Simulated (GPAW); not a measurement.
## Optical spectrum of Te2Pt (Moncheite), level by level

Settings are changed, step by step, from a base run on Te2Pt (Moncheite). The cell comes from an older database entry, whose edges can differ from later determinations, mostly by under a per cent.

Program: GPAW 26.7.0. Level of theory: DFT, PBE, plane-wave PAW (GPAW data sets), scalar-relativistic, RPA, optical limit. Results are calculated unless marked as measured.

The database entry behind the starting cell differs from later determinations by our own check (about 0.4 % short, ideal inner coordinate), so it need not match the best structure at ambient conditions.

### 1. The starting structure

Symmetry: P-3m1, No. 164, trigonal system. The conventional cell has a = 4.010 Å, b = 4.010 Å, c = 5.201 Å, α = 90.00°, β = 90.00°, γ = 120.00°. Pt has 6 Te at 2.66 Å nearest. Te has 3 Pt at 2.66 Å nearest. Farther neighbours and most contacts between anions are not listed.

### 2. Ground state

First the ground state: is it a metal or has it a gap?

This step: DFT, PBE, plane-wave PAW (GPAW data sets), scalar-relativistic, ground state (GPAW 26.7.0).

gs.py

```python
from ase import Atoms
from ase.dft.bandgap import bandgap
from gpaw import GPAW, PW, FermiDirac

atoms = Atoms(['Pt', 'Te', 'Te'],
              cell=[[4.010000000014, 0.000000000000, 0.000000000000],
                    [-2.005000000007, 3.472761869188, 0.000000000000],
                    [0.000000000000, 0.000000000000, 5.201000000000]],
              scaled_positions=[[0.000000000000, 0.000000000000, 0.000000000000],
                                [0.666666666667, 0.333333333333, 0.750000000000],
                                [0.333333333333, 0.666666666667, 0.250000000000]],
              pbc=[True, True, True])
atoms.calc = GPAW(mode=PW(450), xc='PBE', kpts={'size': (9, 9, 5), 'gamma': True},
                  occupations=FermiDirac(0.05), maxiter=150, txt='gs.txt')
print('energy (eV)', atoms.get_potential_energy())
print('Fermi level (eV)', atoms.calc.get_fermi_level())
print('valence electrons', atoms.calc.get_number_of_electrons())
print('gap (eV)', bandgap(atoms.calc, output=None)[0])
print('direct gap (eV)', bandgap(atoms.calc, direct=True, output=None)[0])
atoms.calc.write('gs.gpw')
```

Run with:

```bash
> OMP_NUM_THREADS=1 python gs.py
```

Numbers of over 12 decimals in the logs are rounded to 6 here.

What it wrote:

```text
__  _  _
 | _ |_)|_||  |
 |__||  | ||/\| - 26.7.0

Versions:
  Python: 3.12.14
  ASE:    3.29.0
  Numpy:  2.5.5
  Scipy:  1.18.1
  Libxc:  7.0.0

Input parameters:
  mode=PW(ecut=450.000000),
  kpts=MonkhorstPack(size=(9, 9, 5), gamma=True),
  maxiter=150,
  occupations=Occupations(name='fermi-dirac', width=0.05, fixmagmom=False),
  xc=XC(name='PBE')

Diagonalizing LCAO Hamiltonian
Converting LCAO to pw mode

[...]
| band index |      eig [eV] | occ [0-2] |
|          0 |       -44.799 |     2.000 |
|        ... |               |           |
|          5 |         2.036 |     2.000 |
|          6 |         2.836 |     2.000 |
[...]
|         18 |        14.823 |     0.000 |
|         19 |        14.823 |     0.000 |

No gap
No difference between direct/indirect transitions

--- standard output ---
energy (eV) -13.905698
Fermi level (eV) 8.961369
valence electrons 28.0
gap (eV) 0.0
direct gap (eV) 0.0
[key lines of the parts left out:]
Converged in 9 steps
Free energy:     -13.909206
dipole moment: (-6.888338, -11.930952, -17.868453)  # |e|*Ang
```

Run time: 18 s. Hardware: 1 thread of Arm Neoverse V2, shared host; peak memory 0.17 GiB.

Numbers from this step:

| Property | Result |
| --- | --- |
| energy | -13.91 eV |
| Fermi energy | 8.961 eV |
| electrons | 28 |

There are states at the Fermi level within the smearing, so the occupations stay smeared and the carriers get a Drude term.

### 3. Bands for the response

At the fixed density, many empty bands are solved on the mesh of the response, since the spectrum sums over them.

This step: DFT, PBE, plane-wave PAW (GPAW data sets), scalar-relativistic, bands at fixed density (GPAW 26.7.0).

nscf.py

```python
from ase.dft.bandgap import bandgap
from gpaw import GPAW, FermiDirac

calc = GPAW('gs.gpw').fixed_density(kpts={'size': (15, 15, 9), 'gamma': True}, nbands=56, convergence={'bands': 50},
                                    occupations=FermiDirac(0.05), txt='nscf.txt')
print('gap (eV)', bandgap(calc, output=None)[0])
print('direct gap (eV)', bandgap(calc, direct=True, output=None)[0])
print('top band over the Fermi level (eV)', min(calc.get_eigenvalues(kpt=k)[49] for k in range(len(calc.get_ibz_k_points()))) - calc.get_fermi_level())
calc.write('full.gpw', mode='all')
```

Run with:

```bash
> OMP_NUM_THREADS=1 python nscf.py
```

What it wrote:

```text
Diagonalizing LCAO Hamiltonian
Converting LCAO to pw mode
convergence criteria:
- Maximum integral of absolute [eigenst]ate change: 4e-08 eV^2 / valence electron
maximum number of iterations: 150

SCF iterations
|iter     |      energy | eigst |  dens |
|iter:   1||             | +3.52 |       |
|iter:   2||             | +2.25 |       |
|iter:   3||             | +1.24 |       |
[...]
|iter:  15||             | -6.86 |       |
|iter:  16||             | -7.35 |       |
|iter:  17||             | -7.68c|       |
SCF steps: 17
  __  _  _
 | _ |_)|_||  |
 |__||  | ||/\| - 26.7.0

Versions:
  Python: 3.12.14
  ASE:    3.29.0
  Numpy:  2.5.5
  Scipy:  1.18.1
  Libxc:  7.0.0

Input parameters:
  mode=PW(ecut=450.000000),
  convergence={'bands': 50},
  gpts=array([20, 20, 27]),
  kpts=MonkhorstPack(size=(15, 15, 9), gamma=True),
  maxiter=150,
  nbands=56,
  occupations=Occupations(name='fermi-dirac', width=0.05, fixmagmom=False),
  parallel={},
  xc=XC(name='PBE')

--- standard output ---
gap (eV) 0.0
direct gap (eV) 0.0
top band over the Fermi level (eV) 26.331189
```

The job ended after 5.6 min (1 thread; peak memory 0.52 GiB).

### 4. Dielectric function, RPA

Local fields let the induced charge screen the field inside the cell, which as a rule lowers ε, most along directions where the density is uneven.

This step: DFT, PBE, plane-wave PAW (GPAW data sets), scalar-relativistic, RPA, optical limit (GPAW 26.7.0).

df.py

```python
from gpaw.response.df import DielectricFunction

df = DielectricFunction('full.gpw', frequencies={'type': 'nonlinear', 'domega0': 0.03, 'omega2': 8},
                        ecut=50,
                        eta=0.1,
                        nbands=50,
                        rate=0.1,
                        txt='df.txt')
for direction in ['x', 'z']:
    df.get_dielectric_function(xc='RPA', direction=direction, filename=f'df_{direction}.csv')
```

Run with:

```bash
> OMP_NUM_THREADS=1 python df.py
```

What it wrote:

```text
Using integrator: PointIntegrator
NonLinearFrequencyDescriptor(from 0.000 to 85.358 eV, 526 points)
Nonperiodic BCs:  [False False False]
Using integrator: PointIntegrator
NonLinearFrequencyDescriptor(from 0.000 to 85.358 eV, 526 points)
Nonperiodic BCs:  [False False False]
Using integrator: PointIntegrator

Calculating chi0 body with:
    Ground state adapter containing:
    Number of spins: 1
    Number of kpoints: 2025
    Number of irreducible kpoints: 211
    Number of completely occupied states: 11
    Number of partially occupied states: 16

[...]
Integral kind: spectral function wings

Calculating drude chi0 with:
    Number of frequency points:526
    Plasma frequency decay rate: 0.1 eV

    Ground state adapter containing:
    Number of spins: 1
    Number of kpoints: 2025
    Number of irreducible kpoints: 211
    Number of completely occupied states: 11
    Number of partially occupied states: 16

Symmetries of q_c:
    Direct symmetries (Uq -> q): 12
    Indirect symmetries (TUq -> q): 0
In total 12 allowed symmetries.

211 groups of equivalent kpoints. 89.580247% reduction.

Integral kind: intraband
Plasma frequency:
[[4.43-0.j 0.  +0.j 0.  +0.j]
 [0.  +0.j 4.43-0.j 0.  +0.j]
 [0.  +0.j 0.  +0.j 4.09-0.j]]
```

Wall time 49 s (1 thread); peak memory 0.34 GiB.

The Im ε has structure finer than the step of the table below, so its rows give means over 1 eV, whole bins alone (the curve runs from 0.305 to 25.0 eV). Peaks (eV: height): E ∥ x 1.6: 34.7; E ∥ z 2.3: 23.8.

Sum at mesh points, not converged in k. Im ε against photon energy; means over each step:

| photon energy (eV) | E ∥ x | E ∥ z |
| --- | --- | --- |
| 1 | 40.6 | 24.7 |
| 2 | 26.1 | 20.7 |
| 3 | 10.8 | 12.6 |
| 4 | 6.87 | 6.59 |
| 5 | 6.67 | 6.14 |
| 6 | 6.58 | 4.49 |
| 7 | 5.66 | 3.11 |
| 8 | 3.36 | 2.85 |
| 9 | 2.75 | 3.15 |
| 10 | 2.88 | 2.92 |
| 11 | 2.33 | 2.43 |
| 12 | 1.69 | 1.87 |
| 13 | 1.34 | 1.47 |
| 14 | 1.18 | 1.27 |
| 15 | 1.03 | 1.15 |
| 16 | 0.840 | 0.981 |
| 17 | 0.642 | 0.806 |
| 18 | 0.556 | 0.642 |
| 19 | 0.425 | 0.522 |
| 20 | 0.383 | 0.423 |
| 21 | 0.351 | 0.376 |
| 22 | 0.315 | 0.334 |
| 23 | 0.273 | 0.328 |
| 24 | 0.233 | 0.318 |

### 5. Local-field cutoff, 130 eV

Local fields come from the short-wavelength part of the response; the cutoff sets how many plane waves describe it.

df.py

```python
from gpaw.response.df import DielectricFunction

df = DielectricFunction('full.gpw', frequencies={'type': 'nonlinear', 'domega0': 0.03, 'omega2': 8},
                        ecut=130,
                        eta=0.1,
                        nbands=50,
                        rate=0.1,
                        txt='df.txt')
for direction in ['z']:
    df.get_dielectric_function(xc='RPA', direction=direction, filename=f'df_{direction}.csv')
```

Run with:

```bash
> OMP_NUM_THREADS=1 python df.py
```

What it wrote:

```text
Using integrator: PointIntegrator
NonLinearFrequencyDescriptor(from 0.000 to 85.358 eV, 526 points)
Nonperiodic BCs:  [False False False]
Using integrator: PointIntegrator
NonLinearFrequencyDescriptor(from 0.000 to 85.358 eV, 526 points)
Nonperiodic BCs:  [False False False]
Using integrator: PointIntegrator

Calculating chi0 body with:
    Ground state adapter containing:
    Number of spins: 1
    Number of kpoints: 2025
    Number of irreducible kpoints: 211
    Number of completely occupied states: 11
    Number of partially occupied states: 16

[...]
Integral kind: spectral function wings

Calculating drude chi0 with:
    Number of frequency points:526
    Plasma frequency decay rate: 0.1 eV

    Ground state adapter containing:
    Number of spins: 1
    Number of kpoints: 2025
    Number of irreducible kpoints: 211
    Number of completely occupied states: 11
    Number of partially occupied states: 16

Symmetries of q_c:
    Direct symmetries (Uq -> q): 12
    Indirect symmetries (TUq -> q): 0
In total 12 allowed symmetries.

211 groups of equivalent kpoints. 89.580247% reduction.

Integral kind: intraband
Plasma frequency:
[[4.43-0.j 0.  +0.j 0.  +0.j]
 [0.  +0.j 4.43-0.j 0.  +0.j]
 [0.  +0.j 0.  +0.j 4.09-0.j]]
```

Elapsed: 74 s, on 1 thread; peak memory 1.6 GiB.

This step gave:

* centre of weight of the main loss peak, E along z: 20.25 eV

The runs together. Table of Im ε by photon energy; read off at these points:

| photon energy (eV) | base run | local-field cutoff, 130 eV |
| --- | --- | --- |
| 0.50 | 45.2 | 45.1 |
| 1.00 | 21.7 | 21.5 |
| 1.50 | 18.2 | 18.0 |
| 2.00 | 20.6 | 20.3 |
| 2.28 | 23.8 | 23.5 |
| 2.50 | 18.1 | 18.0 |
| 3.00 | 11.3 | 11.3 |
| 3.50 | 7.82 | 7.82 |
| 4.00 | 5.41 | 5.42 |
| 4.50 | 7.12 | 7.11 |
| 5.00 | 6.33 | 6.32 |
| 5.50 | 4.59 | 4.60 |
| 6.00 | 4.72 | 4.73 |
| 6.50 | 4.02 | 4.06 |
| 7.00 | 2.87 | 2.91 |
| 7.50 | 2.62 | 2.64 |
| 8.00 | 2.92 | 2.94 |
| 8.50 | 3.13 | 3.14 |
| 9.00 | 3.07 | 3.06 |
| 9.50 | 3.59 | 3.57 |
| 10.00 | 2.92 | 2.91 |
| 10.50 | 2.65 | 2.64 |
| 11.00 | 2.50 | 2.49 |
| 11.50 | 2.15 | 2.16 |
| 12.00 | 1.92 | 1.93 |
| 12.50 | 1.59 | 1.61 |
| 13.00 | 1.53 | 1.54 |
| 13.50 | 1.39 | 1.40 |
| 14.00 | 1.29 | 1.30 |
| 14.50 | 1.18 | 1.18 |
| 15.00 | 1.17 | 1.17 |
| 15.50 | 1.05 | 1.05 |
| 16.00 | 0.985 | 0.978 |
| 16.50 | 0.927 | 0.919 |
| 17.00 | 0.786 | 0.782 |
| 17.50 | 0.729 | 0.728 |
| 18.00 | 0.619 | 0.619 |
| 18.50 | 0.559 | 0.561 |
| 19.00 | 0.545 | 0.549 |
| 19.50 | 0.460 | 0.463 |
| 20.00 | 0.432 | 0.436 |
| 20.50 | 0.388 | 0.391 |
| 21.00 | 0.392 | 0.394 |
| 21.50 | 0.330 | 0.331 |
| 22.00 | 0.343 | 0.344 |
| 22.50 | 0.322 | 0.324 |
| 23.00 | 0.334 | 0.335 |
| 23.50 | 0.323 | 0.324 |
| 24.00 | 0.325 | 0.325 |
| 24.50 | 0.299 | 0.300 |

The Im ε (base run) has a distinct peak at 2.28 eV. 

### 6. Carrier damping, 0.01 eV

The Drude term's damping is changed.

df.py

```python
from gpaw.response.df import DielectricFunction

df = DielectricFunction('full.gpw', frequencies={'type': 'nonlinear', 'domega0': 0.03, 'omega2': 8},
                        ecut=50,
                        eta=0.1,
                        nbands=50,
                        rate=0.01,
                        txt='df.txt')
for direction in ['x']:
    df.get_dielectric_function(xc='RPA', direction=direction, filename=f'df_{direction}.csv')
```

Run with:

```bash
> OMP_NUM_THREADS=1 python df.py
```

What it wrote:

```text
Using integrator: PointIntegrator
NonLinearFrequencyDescriptor(from 0.000 to 85.358 eV, 526 points)
Nonperiodic BCs:  [False False False]
Using integrator: PointIntegrator
NonLinearFrequencyDescriptor(from 0.000 to 85.358 eV, 526 points)
Nonperiodic BCs:  [False False False]
Using integrator: PointIntegrator

Calculating chi0 body with:
    Ground state adapter containing:
    Number of spins: 1
    Number of kpoints: 2025
    Number of irreducible kpoints: 211
    Number of completely occupied states: 11
    Number of partially occupied states: 16

[...]
Integral kind: spectral function wings

Calculating drude chi0 with:
    Number of frequency points:526
    Plasma frequency decay rate: 0.01 eV

    Ground state adapter containing:
    Number of spins: 1
    Number of kpoints: 2025
    Number of irreducible kpoints: 211
    Number of completely occupied states: 11
    Number of partially occupied states: 16

Symmetries of q_c:
    Direct symmetries (Uq -> q): 12
    Indirect symmetries (TUq -> q): 0
In total 12 allowed symmetries.

211 groups of equivalent kpoints. 89.580247% reduction.

Integral kind: intraband
Plasma frequency:
[[4.43-0.j 0.  +0.j 0.  +0.j]
 [0.  +0.j 4.43-0.j 0.  +0.j]
 [0.  +0.j 0.  +0.j 4.09-0.j]]
```

Run time: 50 s. Hardware: 1 thread; peak memory 0.34 GiB.

The Im ε has structure finer than the step of the table below, so its rows give means over 0.5 eV, whole bins alone (the curve runs from 0.305 to 25.0 eV). Peaks (eV: height): base run 1.59: 34.7; carrier damping, 0.01 eV 0.88: 41.4, 1.59: 33.9.

The runs together. Table of Im ε by photon energy; means over each step:

| photon energy (eV) | base run | carrier damping, 0.01 eV |
| --- | --- | --- |
| 1.0 | 39.8 | 35.9 |
| 1.5 | 32.4 | 31.3 |
| 2.0 | 26.1 | 25.6 |
| 2.5 | 17.0 | 16.7 |
| 3.0 | 9.99 | 9.86 |
| 3.5 | 7.28 | 7.20 |
| 4.0 | 6.85 | 6.80 |
| 4.5 | 7.06 | 7.02 |
| 5.0 | 6.43 | 6.40 |
| 5.5 | 6.52 | 6.50 |
| 6.0 | 6.82 | 6.81 |
| 6.5 | 6.28 | 6.27 |
| 7.0 | 5.73 | 5.72 |
| 7.5 | 4.61 | 4.60 |
| 8.0 | 3.23 | 3.22 |
| 8.5 | 2.76 | 2.75 |
| 9.0 | 2.77 | 2.76 |
| 9.5 | 2.77 | 2.77 |
| 10.0 | 3.00 | 3.00 |
| 10.5 | 2.65 | 2.65 |
| 11.0 | 2.35 | 2.35 |
| 11.5 | 1.95 | 1.95 |
| 12.0 | 1.69 | 1.69 |
| 12.5 | 1.47 | 1.47 |
| 13.0 | 1.34 | 1.34 |
| 13.5 | 1.22 | 1.22 |
| 14.0 | 1.18 | 1.18 |
| 14.5 | 1.14 | 1.14 |
| 15.0 | 1.03 | 1.03 |
| 15.5 | 0.914 | 0.913 |
| 16.0 | 0.839 | 0.838 |
| 16.5 | 0.756 | 0.756 |
| 17.0 | 0.630 | 0.629 |
| 17.5 | 0.590 | 0.590 |
| 18.0 | 0.561 | 0.561 |
| 18.5 | 0.480 | 0.480 |
| 19.0 | 0.420 | 0.420 |
| 19.5 | 0.402 | 0.402 |
| 20.0 | 0.382 | 0.381 |
| 20.5 | 0.367 | 0.366 |
| 21.0 | 0.350 | 0.349 |
| 21.5 | 0.339 | 0.338 |
| 22.0 | 0.314 | 0.314 |
| 22.5 | 0.290 | 0.290 |
| 23.0 | 0.275 | 0.275 |
| 23.5 | 0.249 | 0.249 |
| 24.0 | 0.231 | 0.231 |
| 24.5 | 0.219 | 0.219 |

### 7. ALDA kernel

ALDA on top of RPA lets exchange and correlation respond too.

This step: DFT, PBE, plane-wave PAW (GPAW data sets), scalar-relativistic, linear-response TDDFT with the ALDA kernel, optical limit (GPAW 26.7.0).

df.py

```python
from gpaw.response.df import DielectricFunction

df = DielectricFunction('full.gpw', frequencies={'type': 'nonlinear', 'domega0': 0.03, 'omega2': 8},
                        ecut=50,
                        eta=0.1,
                        nbands=50,
                        rate=0.1,
                        txt='df.txt')
for direction in ['x']:
    df.get_dielectric_function(xc='ALDA', direction=direction, filename=f'df_{direction}.csv')
```

Run with:

```bash
> OMP_NUM_THREADS=1 python df.py
```

What it wrote:

```text
Using integrator: PointIntegrator
NonLinearFrequencyDescriptor(from 0.000 to 85.358 eV, 526 points)
Nonperiodic BCs:  [False False False]
Using integrator: PointIntegrator
NonLinearFrequencyDescriptor(from 0.000 to 85.358 eV, 526 points)
Nonperiodic BCs:  [False False False]
Using integrator: PointIntegrator

Calculating chi0 body with:
    Ground state adapter containing:
    Number of spins: 1
    Number of kpoints: 2025
    Number of irreducible kpoints: 211
    Number of completely occupied states: 11
    Number of partially occupied states: 16

[...]
Integral kind: spectral function wings

Calculating drude chi0 with:
    Number of frequency points:526
    Plasma frequency decay rate: 0.1 eV

    Ground state adapter containing:
    Number of spins: 1
    Number of kpoints: 2025
    Number of irreducible kpoints: 211
    Number of completely occupied states: 11
    Number of partially occupied states: 16

Symmetries of q_c:
    Direct symmetries (Uq -> q): 12
    Indirect symmetries (TUq -> q): 0
In total 12 allowed symmetries.

211 groups of equivalent kpoints. 89.580247% reduction.

Integral kind: intraband
Plasma frequency:
[[4.43-0.j 0.  +0.j 0.  +0.j]
 [0.  +0.j 4.43-0.j 0.  +0.j]
 [0.  +0.j 0.  +0.j 4.09-0.j]]
```

Wall time 52 s (1 thread); peak memory 0.83 GiB.

The Im ε has structure finer than the step of the table below, so its rows give means over 0.5 eV, whole bins alone (the curve runs from 0.305 to 25.0 eV). Peaks (eV: height): base run 1.59: 34.7; ALDA kernel 1.59: 35.7.

The runs together. Table of Im ε by photon energy; means over each step:

| photon energy (eV) | base run | ALDA kernel |
| --- | --- | --- |
| 1.0 | 39.8 | 40.4 |
| 1.5 | 32.4 | 33.2 |
| 2.0 | 26.1 | 26.6 |
| 2.5 | 17.0 | 17.2 |
| 3.0 | 9.99 | 10.1 |
| 3.5 | 7.28 | 7.36 |
| 4.0 | 6.85 | 6.95 |
| 4.5 | 7.06 | 7.14 |
| 5.0 | 6.43 | 6.51 |
| 5.5 | 6.52 | 6.66 |
| 6.0 | 6.82 | 6.98 |
| 6.5 | 6.28 | 6.41 |
| 7.0 | 5.73 | 5.86 |
| 7.5 | 4.61 | 4.64 |
| 8.0 | 3.23 | 3.28 |
| 8.5 | 2.76 | 2.83 |
| 9.0 | 2.77 | 2.86 |
| 9.5 | 2.77 | 2.88 |
| 10.0 | 3.00 | 3.11 |
| 10.5 | 2.65 | 2.70 |
| 11.0 | 2.35 | 2.36 |
| 11.5 | 1.95 | 1.95 |
| 12.0 | 1.69 | 1.70 |
| 12.5 | 1.47 | 1.50 |
| 13.0 | 1.34 | 1.37 |
| 13.5 | 1.22 | 1.25 |
| 14.0 | 1.18 | 1.21 |
| 14.5 | 1.14 | 1.15 |
| 15.0 | 1.03 | 1.02 |
| 15.5 | 0.914 | 0.901 |
| 16.0 | 0.839 | 0.827 |
| 16.5 | 0.756 | 0.745 |
| 17.0 | 0.630 | 0.621 |
| 17.5 | 0.590 | 0.584 |
| 18.0 | 0.561 | 0.549 |
| 18.5 | 0.480 | 0.468 |
| 19.0 | 0.420 | 0.411 |
| 19.5 | 0.402 | 0.397 |
| 20.0 | 0.382 | 0.378 |
| 20.5 | 0.367 | 0.364 |
| 21.0 | 0.350 | 0.344 |
| 21.5 | 0.339 | 0.330 |
| 22.0 | 0.314 | 0.303 |
| 22.5 | 0.290 | 0.279 |
| 23.0 | 0.275 | 0.262 |
| 23.5 | 0.249 | 0.238 |
| 24.0 | 0.231 | 0.220 |
| 24.5 | 0.219 | 0.208 |

### 8. Summary of results

**Reading.** The carriers' damping of 0.1 eV is typed, not computed; it shapes the response at the lowest energies. Spin-orbit coupling is left out although heavy atoms are present. In this version of GPAW the matrix elements of the optical limit are incomplete, which can lower ε − 1 by up to a tenth where first-row anions or d states rule, and shift it by more in d metals. GPAW's carrier term has the form −ωp²/(ω + i·rate)², which damps like twice the rate and fails at low energy, so the curves leave the lowest energies out. In the base run the sum runs over mesh points 0.13 Å⁻¹ apart with no interpolation, so peaks are partly noise of the mesh, and the Drude plasma energy, a sum over the Fermi surface, isn't converged.

[Machine, clock and banner lines and Python warnings are left out of the logs.]

[Logs are printed without paths, hosts, clocks, repeated set-up lines and the standing remarks that a program may print on its own settings, such as how far it seeks lower states.]

[Hosts, paths, dates, database ids (printed as entryN), source tags and the programs' standing remarks are cut or masked in the printed files.]
